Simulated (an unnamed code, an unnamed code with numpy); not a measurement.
# CuCl: photoexcited carriers and the lattice, part 2 of 2

Aim: how do the phonons, stress and gap of CuCl respond when electrons are lifted over the gap? The cell was relaxed beforehand at this level; its volume lies 13.0 % under that of the starting entry.

unnamed code; DFT PBEsol, scalar-relativistic, plane waves, PAW.

So far, gap on the ground-state mesh (eV): step 2 (tight relaxation) 0.597; step 3 (self-consistent run, excited electrons 0 e/cell) 0.597. The relaxed cell has a = 3.716, c = 6.184 Å (conventional setting).

## (4) Phonons, excited electrons 0 e/cell

The force constants come from forces on displaced atoms.

The input, input.yaml:

```yaml
crystal:
  lattice:
    - [3.7164885611, 0.0, 0.0]
    - [-1.8582442805, 3.2185735068, 0.0]
    - [0.0, 0.0, 6.184280687]
  atoms:
    - { symbol: Cu, position: [0.3333333333, 0.6666666667, 0.0087431501] }
    - { symbol: Cu, position: [0.6666666667, 0.3333333333, 0.5087431501] }
    - { symbol: Cl, position: [0.3333333333, 0.6666666667, 0.3762568499] }
    - { symbol: Cl, position: [0.6666666667, 0.3333333333, 0.8762568499] }
kpoints:
  mp_grid: { grid: [12, 12, 6] }
hamiltonian:
  xc: pbesol
scf:
  occupations: { method: fermi_dirac, width: 0.1 }
  n_extra_bands: 10
output:
  eigenvalues: true
phonons:
  method: fd
  supercell: [1, 1, 1]
```

On the command line:

```console
$ dft run input.yaml --threads 4 --pin off --max-ram 8192MiB --backend cpu --events-out ev --progress --plain --runs-dir out
```

Numbers of over 12 decimals in the logs are rounded to 6 here.

Output:

```text
[...]
Crystal: 4 atoms, lattice volume = 73.975 Å³
Basis set: ecut = 420 eV, 1425 PW (Γ), exchange–correlation on 50×50×90 points (8 copies of the dense FFT grid, shifted against one another)
Bands: 36, of which v1, the nominal top of the filled ones, is band 26 counted from 1 (25 counted from 0)
Symmetry: 12 space group operations
k-points: 76 of 864 (time reversal used)
[...]
SCF iter   1: F=—  HF=-15300.648692 eV  |F-HF|=—  |Δ(HF+E_count)|=         —  Δρ=1.28e-2  dr2=7.53e-2  ethr=1.77e-3  ⟨swp⟩=6.4  Hψ=11970  notcnv=0  defer=77
[...]
SCF iter  11: F=-15300.628829 eV  HF=-15300.628829 eV  |F-HF|=3.64e-12  |Δ(HF+E_count)|=  9.09e-11  Δρ=6.17e-8  dr2=3.52e-12  ethr=1.00e-12  ⟨swp⟩=8.8  Hψ=11032  notcnv=0
SCF 1 converged in 11 iterations: F = -15300.628829 eV  dr2 = 3.52e-12
[...]
Symmetry: 2 space group operations
k-points: 242 of 864 (time reversal used)
[...]
SCF iter   1: F=—  HF=-15300.628820 eV  |F-HF|=—  |Δ(HF+E_count)|=         —  Δρ=1.59e-4  dr2=1.32e-5  ethr=8.98e-9  ⟨swp⟩=3.0  Hψ=37361  notcnv=0  defer=237
eigensolver tolerance schedule calibrated: the retry pair's looser diagonalisation under-reported the residual by θ = 0.65 (0.12/decade); ethr = c·dr2/N_el runs at the constant in force after the calibration composes with the one it found (an armed cap, an earlier calibration), c = 7.3e-2
[...]
SCF iter   2: F=—  HF=-15300.628821 eV  |F-HF|=—  |Δ(HF+E_count)|=   1.48e-6  Δρ=8.49e-5  dr2=3.87e-6  ethr=8.98e-9  ⟨swp⟩=2.2  Hψ=11322  notcnv=0  defer=237
[...]
SCF iter   9: F=-15300.628820 eV  HF=-15300.628820 eV  |F-HF|=3.64e-12  |Δ(HF+E_count)|=  2.18e-11  Δρ=8.47e-8  dr2=4.88e-12  ethr=1.00e-12  ⟨swp⟩=5.0  Hψ=32659  notcnv=0
SCF 2 converged in 9 iterations: F = -15300.628820 eV  dr2 = 4.88e-12
[...]
SCF iter   7: F=-15300.628820 eV  HF=-15300.628820 eV  |F-HF|=9.09e-12  |Δ(HF+E_count)|=    0.00e0  Δρ=1.71e-8  dr2=2.13e-13  ethr=1.00e-12  ⟨swp⟩=4.0  Hψ=33014  notcnv=0
SCF 3 converged in 7 iterations: F = -15300.628820 eV  dr2 = 2.13e-13
[...]
SCF iter   9: F=-15300.628816 eV  HF=-15300.628816 eV  |F-HF|=5.46e-12  |Δ(HF+E_count)|=  3.09e-11  Δρ=9.68e-8  dr2=4.68e-12  ethr=1.00e-12  ⟨swp⟩=4.1  Hψ=34807  notcnv=0
SCF 4 converged in 9 iterations: F = -15300.628816 eV  dr2 = 4.68e-12
[...]
SCF iter   5: F=-15300.628816 eV  HF=-15300.628816 eV  |F-HF|=1.82e-12  |Δ(HF+E_count)|=  3.64e-12  Δρ=1.13e-7  dr2=4.02e-12  ethr=1.00e-12  ⟨swp⟩=5.0  Hψ=31410  notcnv=0
SCF 5 converged in 5 iterations: F = -15300.628816 eV  dr2 = 4.02e-12
SCF converged after 11 iterations
Free energy (F): -15300.628829 eV
[...]
Internal energy: -15300.627974 eV  (E = F + TS)
E sigma→0 (E₀):  -15300.628401 eV
Entropy (-TS):   -0.000855 eV (-0.214 meV/atom)
Fermi energy:    8.656757 eV
[...]
--- Forces (eV/Å), atoms counted from 1 ---
  atom   1  Cu     0.00000000    -0.00000000    -0.00022848
  atom   2  Cu    -0.00000000     0.00000000    -0.00022848
  atom   3  Cl    -0.00000000     0.00000000     0.00022845
  atom   4  Cl     0.00000000    -0.00000000     0.00022845
  max |Σ_I F_I| component: 6.41e-8 eV/Å
--- Band table (eV; the first three rows and the last of 76) ---
  k-point 0: bands = [... 22 lower, 7.4728, 8.1028, 8.1656, 8.1656, 8.7628, 11.0555, 14.7168, 14.8237, ... 6 higher]
  k-point 1: bands = [... 22 lower, 7.5104, 7.8513, 8.1124, 8.1124, 9.1753, 11.0306, 14.5029, 14.8457, ... 6 higher]
  k-point 2: bands = [... 22 lower, 7.6215, 7.6215, 7.9712, 7.9712, 9.8948, 10.9071, 14.1264, 14.3750, ... 6 higher]
  k-point 75: bands = [... 22 lower, 6.8308, 6.8308, 7.2263, 7.2263, 12.6100, 12.6100, 13.6704, 13.6704, ... 6 higher]
--- Phonons: 4 displaced members + reference (amplitude 0.0025 Å, Σ member SCF iterations 30) ---
  symmetry images taken by strict's conditions (phonons.symmetry_images: auto; settled by no image being taken that strict refuses)
  ASR residual: 1.374e-4 → 0.000e0 eV/Å²; symmetrization residual: 2.011e-4 eV/Å²
  largest component of a force at the reference: 2.3e-4 eV/Å
  ASR residual per site (eV/Å²): 1.37e-4 1.37e-4 6.75e-5 6.75e-5
  Γ frequencies (cm⁻¹): 0.00 0.00 0.00 36.48 36.48 120.55 166.61 166.61 184.24 195.89 195.89 273.98
  density of states and harmonic sums: on the 19×19×10 q-mesh, interpolated from the force constants of a 1×1×1 supercell (no non-analytic term)
  largest difference from the sums on the solved wave vectors: F 4.94e-1 eV, S 7.52e-4 and C_V 2.58e-4 eV/K
  zero-point energy: 0.099928 eV/cell   skipped modes (ω ≤ 0): 3   left out of the sums: 6.93e-5 of the cell's modes: C_V's classical limit lies that fraction below 3 k_B per atom; for a crystal, a wire or a layer, F and S can be off by more, and a phonons.interpolated_qmesh denser along its periods is the remedy for the sampling
```

Elapsed: 60 s, on 4 threads of Arm Neoverse V1, shared host; peak memory 0.75 GiB; 3.9 min of CPU time.

This step gave:

| Quantity | Value |
| --- | --- |
| point group | 6mm |

## (5) Self-consistent run, excited carriers

Edit input.yaml of step 4 so:

```diff
@@ -15,8 +15,8 @@
 scf:
-  occupations: { method: fermi_dirac, width: 0.1 }
+  occupations: { method: fermi_dirac, width: 0.1, conduction_electrons: 0.04 }
   n_extra_bands: 10
 output:
+  forces: true
+  stress: true
   eigenvalues: true
-phonons:
-  method: fd
-  supercell: [1, 1, 1]
+  populations: true
```

Output:

```text
[...]
Crystal: 4 atoms, lattice volume = 73.975 Å³
Basis set: ecut = 420 eV, 1425 PW (Γ), exchange–correlation on 50×50×90 points (8 copies of the dense FFT grid, shifted against one another)
Bands: 37, of which v1, the nominal top of the filled ones, is band 26 counted from 1 (25 counted from 0)
Symmetry: 12 space group operations
[...]
k-points: 76 of 864 (time reversal used)
[...]
k-point 2: bands = [... 22 lower, 7.5825, 7.5825, 7.9326, 7.9326, 9.8856, 10.8982, 14.1190, 14.3659, ... 7 higher]
  k-point 75: bands = [... 22 lower, 6.7885, 6.7885, 7.1846, 7.1846, 12.5987, 12.5987, 13.6581, 13.6581, ... 7 higher]
--- Löwdin populations: 4 sites ---
  site symbol       q [e]
     0     Cu     18.4044
     1     Cu     18.4044
     2     Cl      7.4148
     3     Cl      7.4148
  spilling = 0.006952 (of n_electrons = 52.000000)
[key lines of the parts left out:]
SCF converged after 10 iterations
Free energy (F): -15300.594821 eV
Fermi energy:    8.828801 (holes 8.214492, electrons 9.443110) eV
P = ⅓ Tr σ = 0.2480 GPa (2.480 kbar)
```

Run time: 7.2 s. Hardware: 4 threads; peak memory 0.45 GiB.

## (6) Phonons, excited electrons 0.04 e/cell

Edit input.yaml of step 5 so:

```diff
@@ -18,5 +18,5 @@
 output:
-  forces: true
-  stress: true
   eigenvalues: true
-  populations: true
+phonons:
+  method: fd
+  supercell: [1, 1, 1]
```

Output:

```text
[...]
Crystal: 4 atoms, lattice volume = 73.975 Å³
Basis set: ecut = 420 eV, 1425 PW (Γ), exchange–correlation on 50×50×90 points (8 copies of the dense FFT grid, shifted against one another)
Bands: 37, of which v1, the nominal top of the filled ones, is band 26 counted from 1 (25 counted from 0)
Symmetry: 12 space group operations
k-points: 76 of 864 (time reversal used)
[...]
k-point 2: bands = [... 22 lower, 7.5825, 7.5825, 7.9325, 7.9325, 9.8856, 10.8982, 14.1190, 14.3659, ... 7 higher]
  k-point 75: bands = [... 22 lower, 6.7884, 6.7884, 7.1845, 7.1845, 12.5987, 12.5987, 13.6581, 13.6581, ... 7 higher]
[...]
ASR residual: 1.633e-4 → 0.000e0 eV/Å²; symmetrization residual: 1.759e-4 eV/Å²
  largest component of a force at the reference: 6.9e-3 eV/Å
  ASR residual per site (eV/Å²): 1.45e-4 1.45e-4 1.63e-4 1.63e-4
[...]
[key lines of the parts left out:]
SCF converged after 12 iterations
Free energy (F): -15300.594821 eV
Fermi energy:    8.828745 (holes 8.214414, electrons 9.443076) eV
```

It took 57 s on 4 threads; peak memory 0.76 GiB; 3.7 min of CPU time.

## (7) Self-consistent run, excited carriers

Edit input.yaml of step 6 so:

```diff
@@ -15,8 +15,8 @@
 scf:
-  occupations: { method: fermi_dirac, width: 0.1, conduction_electrons: 0.04 }
+  occupations: { method: fermi_dirac, width: 0.1, conduction_electrons: 0.16 }
   n_extra_bands: 10
 output:
+  forces: true
+  stress: true
   eigenvalues: true
-phonons:
-  method: fd
-  supercell: [1, 1, 1]
+  populations: true
```

Output:

```text
[...]
Crystal: 4 atoms, lattice volume = 73.975 Å³
Basis set: ecut = 420 eV, 1425 PW (Γ), exchange–correlation on 50×50×90 points (8 copies of the dense FFT grid, shifted against one another)
Bands: 37, of which v1, the nominal top of the filled ones, is band 26 counted from 1 (25 counted from 0)
Symmetry: 12 space group operations
[...]
k-points: 76 of 864 (time reversal used)
[...]
k-point 2: bands = [... 22 lower, 7.4625, 7.4625, 7.8136, 7.8136, 9.8593, 10.8720, 14.0970, 14.3404, ... 7 higher]
  k-point 75: bands = [... 22 lower, 6.6554, 6.6554, 7.0545, 7.0545, 12.5647, 12.5647, 13.6233, 13.6233, ... 7 higher]
--- Löwdin populations: 4 sites ---
  site symbol       q [e]
     0     Cu     18.4094
     1     Cu     18.4094
     2     Cl      7.4140
     3     Cl      7.4140
  spilling = 0.006793 (of n_electrons = 52.000000)
[key lines of the parts left out:]
SCF converged after 9 iterations
Free energy (F): -15300.382115 eV
Fermi energy:    9.022476 (holes 7.924936, electrons 10.120015) eV
P = ⅓ Tr σ = 1.0999 GPa (10.999 kbar)
```

Wall time 6.6 s (4 threads); peak memory 0.45 GiB; 25 s of CPU time.

## (8) Phonons, excited electrons 0.16 e/cell

Edit input.yaml of step 7 so:

```diff
@@ -18,5 +18,5 @@
 output:
-  forces: true
-  stress: true
   eigenvalues: true
-  populations: true
+phonons:
+  method: fd
+  supercell: [1, 1, 1]
```

Output:

```text
[...]
Crystal: 4 atoms, lattice volume = 73.975 Å³
Basis set: ecut = 420 eV, 1425 PW (Γ), exchange–correlation on 50×50×90 points (8 copies of the dense FFT grid, shifted against one another)
Bands: 37, of which v1, the nominal top of the filled ones, is band 26 counted from 1 (25 counted from 0)
Symmetry: 12 space group operations
k-points: 76 of 864 (time reversal used)
[...]
k-point 2: bands = [... 22 lower, 7.4625, 7.4625, 7.8135, 7.8135, 9.8593, 10.8720, 14.0970, 14.3404, ... 7 higher]
  k-point 75: bands = [... 22 lower, 6.6553, 6.6553, 7.0545, 7.0545, 12.5647, 12.5647, 13.6233, 13.6233, ... 7 higher]
[...]
ASR residual: 1.171e-4 → 0.000e0 eV/Å²; symmetrization residual: 4.143e-4 eV/Å²
  largest component of a force at the reference: 1.9e-2 eV/Å
  ASR residual per site (eV/Å²): 1.17e-4 1.17e-4 1.17e-4 1.17e-4
[...]
[key lines of the parts left out:]
SCF converged after 10 iterations
Free energy (F): -15300.382115 eV
Fermi energy:    9.022468 (holes 7.924929, electrons 10.120007) eV
```

It took 57 s on 4 threads; peak memory 0.78 GiB.

## (9) Self-consistent run, excited carriers

Edit input.yaml of step 8 so:

```diff
@@ -15,8 +15,8 @@
 scf:
-  occupations: { method: fermi_dirac, width: 0.1, conduction_electrons: 0.16 }
+  occupations: { method: fermi_dirac, width: 0.1, conduction_electrons: 0.4 }
   n_extra_bands: 10
 output:
+  forces: true
+  stress: true
   eigenvalues: true
-phonons:
-  method: fd
-  supercell: [1, 1, 1]
+  populations: true
```

Output:

```text
[...]
Crystal: 4 atoms, lattice volume = 73.975 Å³
Basis set: ecut = 420 eV, 1425 PW (Γ), exchange–correlation on 50×50×90 points (8 copies of the dense FFT grid, shifted against one another)
Bands: 37, of which v1, the nominal top of the filled ones, is band 26 counted from 1 (25 counted from 0)
Symmetry: 12 space group operations
[...]
k-points: 76 of 864 (time reversal used)
[...]
k-point 2: bands = [... 22 lower, 7.2276, 7.2276, 7.5806, 7.5806, 9.8111, 10.8223, 14.0544, 14.2946, ... 7 higher]
  k-point 75: bands = [... 22 lower, 6.3890, 6.3890, 6.7977, 6.7977, 12.4988, 12.4988, 13.5626, 13.5626, ... 7 higher]
--- Löwdin populations: 4 sites ---
  site symbol       q [e]
     0     Cu     18.4190
     1     Cu     18.4190
     2     Cl      7.4064
     3     Cl      7.4064
  spilling = 0.006715 (of n_electrons = 52.000000)
[key lines of the parts left out:]
SCF converged after 9 iterations
Free energy (F): -15299.727147 eV
Fermi energy:    9.132743 (holes 7.541070, electrons 10.724415) eV
P = ⅓ Tr σ = 2.9173 GPa (29.173 kbar)
```

The job ended after 6.8 s (4 threads; peak memory 0.44 GiB; 26 s of CPU time).

## (10) Phonons, excited electrons 0.4 e/cell

Edit input.yaml of step 9 so:

```diff
@@ -18,5 +18,5 @@
 output:
-  forces: true
-  stress: true
   eigenvalues: true
-  populations: true
+phonons:
+  method: fd
+  supercell: [1, 1, 1]
```

Output:

```text
[...]
Crystal: 4 atoms, lattice volume = 73.975 Å³
Basis set: ecut = 420 eV, 1425 PW (Γ), exchange–correlation on 50×50×90 points (8 copies of the dense FFT grid, shifted against one another)
Bands: 37, of which v1, the nominal top of the filled ones, is band 26 counted from 1 (25 counted from 0)
Symmetry: 12 space group operations
k-points: 76 of 864 (time reversal used)
[...]
k-point 2: bands = [... 22 lower, 7.2278, 7.2278, 7.5808, 7.5808, 9.8111, 10.8224, 14.0545, 14.2947, ... 7 higher]
  k-point 75: bands = [... 22 lower, 6.3892, 6.3892, 6.7979, 6.7979, 12.4988, 12.4988, 13.5626, 13.5626, ... 7 higher]
[...]
ASR residual: 7.086e-5 → 0.000e0 eV/Å²; symmetrization residual: 3.008e-4 eV/Å²
  largest component of a force at the reference: 2.9e-2 eV/Å
  ASR residual per site (eV/Å²): 7.09e-5 7.09e-5 4.11e-5 4.11e-5
[...]
[key lines of the parts left out:]
SCF converged after 11 iterations
Free energy (F): -15299.727147 eV
Fermi energy:    9.132855 (holes 7.541249, electrons 10.724460) eV
```

Run time: 60 s. Hardware: 4 threads; peak memory 0.77 GiB; 3.9 min of CPU time.

## (11) The series

This step: DFT PBEsol, scalar-relativistic, plane waves, PAW (unnamed code with numpy post-processing).

At the cell of the ground state; adiabatic phonons, no LO-TO term. Series, by row:

```tsv
x electrons a cell held in the conduction bands (e/cell)	carriers (cm^-3)	pressure change (GPa)	gap between the band sets (eV)	Fermi level - valence top (eV)	largest force component (eV/Å)	highest Γ mode (cm⁻¹)	lowest optical Γ mode (cm⁻¹)	lowest mode off Γ (cm⁻¹)
0	0	0.004	0.5972	-	2.00e-4	274	36.5	-
0.04	5.41e20	0.248	0.6266	-	0.0069	272.3	36.3	-
0.16	2.16e21	1.1	0.7192	-	0.0189	265.4	35.2	-
0.4	5.41e21	2.917	0.9044	-	0.0289	242.9	30.9	-
```

Frequency against x electrons a cell held in the conduction bands:

```tsv
x electrons a cell held in the conduction bands (e/cell)	highest Γ mode (cm⁻¹)	lowest optical Γ mode (cm⁻¹)
0.000	274	36.5
0.040	272	36.3
0.160	265	35.2
0.400	243	30.9
```

## (12) What came out

```json
{
  "x electrons a cell held in the conduction bands (e/cell), first and last": "0 and 0.4",
  "carriers (cm^-3), first and last": "0 and 5.41e21",
  "pressure change (GPa), first and last": "0.004 and 2.917",
  "gap between the band sets (eV), first and last": "0.5972 and 0.9044",
  "largest force component (eV/Å), first and last": "2.00e-4 and 0.0289",
  "highest Γ mode (cm⁻¹), first and last": "274 and 242.9",
  "lowest optical Γ mode (cm⁻¹), first and last": "36.5 and 30.9"
}
```

With 0.4 excited electrons a cell the highest zone-centre frequency falls by 11.4 %. The highest zone-centre frequency goes from 274 to 243 cm⁻¹ at the last point. At the last point the carriers raise the mean pressure on the clamped cell by 2.9 GPa. Frequencies are ranked by size, not followed by pattern, so where modes cross a single mode can soften far more than these figures show. In the members of the series only the zone centre was solved for the phonons. The ions stay at their ground-state places. The gap column is the Kohn–Sham value and leaves out the change in screened exchange among the carriers. Electrons and holes keep separate Fermi levels, as after a light pulse and before recombination.

[Launcher and loader lines and one remark on files are left out of these logs.]

[Logs are printed without paths, hosts, clocks, repeated set-up lines and the standing remarks that a program may print on its own settings, such as how far it seeks lower states.]

[Hosts, paths, dates, database ids (printed as entryN), source tags and the programs' standing remarks are cut or masked in the printed files.]
